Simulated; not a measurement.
# TaN (Fm-3m): optical mode 1 T1u, singlet against strain, fitted and tested on a withheld row

System: TaN (Fm-3m), 1 N and 1 Ta in the cell. From the study “TaN (Fm-3m) under uniaxial strain along [001]”.

Method: DFT PBEsol, scalar-relativistic, plane waves, PAW; PAW set soft_1. Settings shared by all rows: cutoff 420 eV, 16×16×16 k-mesh. These are harmonic frequencies at zero temperature: anharmonic shifts, linewidths and thermal expansion are left out. Spin-orbit coupling is left out, which can matter for the heavy elements here. The PAW files were made for PBE; the program adapts parts of them to the functional of the run, but their partial waves stay those of PBE, an approximation that was not tested in this session. Only the zone centre was solved, so an instability at another wavevector cannot show here.

Optical modes are counted from below at rest and tracked from member to member by their patterns, and modes that stay within 0.3 cm⁻¹ of each other stand once; labels, where given, are those at rest; the edges not held and the atoms are relaxed in each cell; all runs use 16×16×16 k points and Methfessel-Paxton smearing of 0.2 eV.

Results; the value marked ? is withheld:

```
strain (%)  optical mode 1 T1u, singlet (cm⁻¹)
        -4                               565.9
        -3                               525.0
        -2                               483.8
        -1                               445.1
         0                               407.6
         1                               368.0
         2                                   ?
         3                               292.8
         4                               275.3
```

Fit the rows given and predict the optical mode 1 T1u, singlet at strain = 2 %.

**Law.** A mode that keeps its pattern shifts smoothly with strain, linearly at first; a cubic holds the slope and its change. In symbols, ω = c0 + c1 x + c2 x² + c3 x³, x in %, with optical mode 1 T1u, singlet in cm⁻¹.

**Fit.** Least squares on 8 rows gives c0 = 404.673, c1 = -39.875, c2 = 0.85801 and c3 = 0.21029.

```
strain (%)  computed     fit  computed − fit
        -4     565.9  564.44            1.46
        -3     525.0  526.34           -1.34
        -2     483.8  486.17           -2.37
        -1     445.1  445.20           -0.10
         0     407.6  404.67            2.93
         1     368.0  365.87            2.13
         3     292.8  298.45           -5.65
         4     275.3  272.36            2.94
```

At zero strain the mode shifts by -39.9 cm⁻¹, or -9.85 %, for each percent of strain.

**Prediction.** At strain = 2 % the law predicts 330.04 cm⁻¹. The computed value is 326.8 cm⁻¹, 3.24 below the prediction (1.0 % of it). The row lies between fitted rows, so this is an interpolation. The miss is about equal to the rms residual of the fit, 2.81.

Measured cost of this study's runs, whether or not they are used above (PBEsol, TaN, 2 atoms, k-mesh 16×16×16, cutoff 420 eV), all on 4 threads of Arm Neoverse V2, shared host:

| run | runs | wall time |
| --- | --- | --- |
| cell relaxation | 10 | 1.8 to 8.4 s each |
| DFPT phonons | 9 | 7.6 to 19 s each |

[Logs are printed without paths, hosts, clocks, repeated set-up lines and the standing remarks that a program may print on its own settings, such as how far it seeks lower states.]

[Hosts, paths, dates, database ids (printed as entryN), source tags and the programs' standing remarks are cut or masked in the printed files.]
